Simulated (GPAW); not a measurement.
Records of electronic-structure calculations.

```
ZnS: optical spectrum from first principles
1.0
     0.00000    2.70200    2.70200
     2.70200    0.00000    2.70200
     2.70200    2.70200    0.00000
Zn S
1 1
Direct
  0.75000 0.75000 0.75000
  0.00000 0.00000 0.00000
# method: DFT, PBE, plane-wave PAW (GPAW data sets), scalar-relativistic, RPA, optical limit
# program: GPAW 26.7.0
# settings: response mesh 11×11×11, line width 0.15 eV, local field cutoff 50 eV, cutoff 500 eV, RPA kernel
# cost: 1 run, 5.5 s in all on 1 thread of Arm Neoverse V1, shared host (the runs of this entry)
# notes: The database entry behind the starting cell differs from later determinations by our own check (about 0.1 % short). In this version of GPAW the matrix elements of the optical limit are incomplete, which can lower ε − 1 by up to a tenth where first-row anions or d states rule, and shift it by more in d metals. Excitons and phonon-assisted transitions are missing; PBE gaps are as a rule too small, which pulls the onset down and ε∞ up. Distinct maxima of Im ε, read by a parabola through the highest points, lie at 4.68 eV (6.6), 5.95 eV (10), 6.40 eV (9.8) and 7.99 eV (6.3).
# electronic dielectric constant ε∞, mean over x, y and z (by symmetry where fewer were run) (RPA): 5.63
# main peak of Im epsilon, first axis: 5.95 eV
```

```
How Mo absorbs and reflects light
1.0
    -1.57342    1.57342    1.57342
     1.57342   -1.57342    1.57342
     1.57342    1.57342   -1.57342
Mo
1
Direct
  0.00000 0.00000 0.00000
# method: DFT, PBE, plane-wave PAW (GPAW data sets), scalar-relativistic, RPA, optical limit (and 2 further levels or steps)
# program: GPAW 26.7.0
# settings of one run: response mesh 22×22×22, line width 0.15 eV, carrier damping 0.05 eV, local field cutoff 50 eV, cutoff 500 eV, RPA kernel
# cost: 3 runs, 59 s in all on 1 thread of Arm Neoverse V1, shared host (the runs of this entry)
# notes: In this version of GPAW the matrix elements of the optical limit are incomplete, which can lower ε − 1 by up to a tenth where first-row anions or d states rule, and shift it by more in d metals. GPAW’s carrier term has the form −ωp²/(ω + i·rate)², which damps like twice the rate and fails at low energy, so the curves leave the lowest energies out. The carriers’ damping of 0.05 eV is typed, not computed; it shapes the response at the lowest energies.
# main peak of the optical conductivity above 1 eV, first axis: 4.18 eV
# centre of weight of the strongest loss peak in the window, first axis: 10.6 eV
```

[Machine, clock and banner lines and Python warnings are left out of the logs.]

[Logs are printed without paths, hosts, clocks, repeated set-up lines and the standing remarks that a program may print on its own settings, such as how far it seeks lower states.]

[Hosts, paths, dates, database ids (printed as entryN), source tags and the programs' standing remarks are cut or masked in the printed files.]
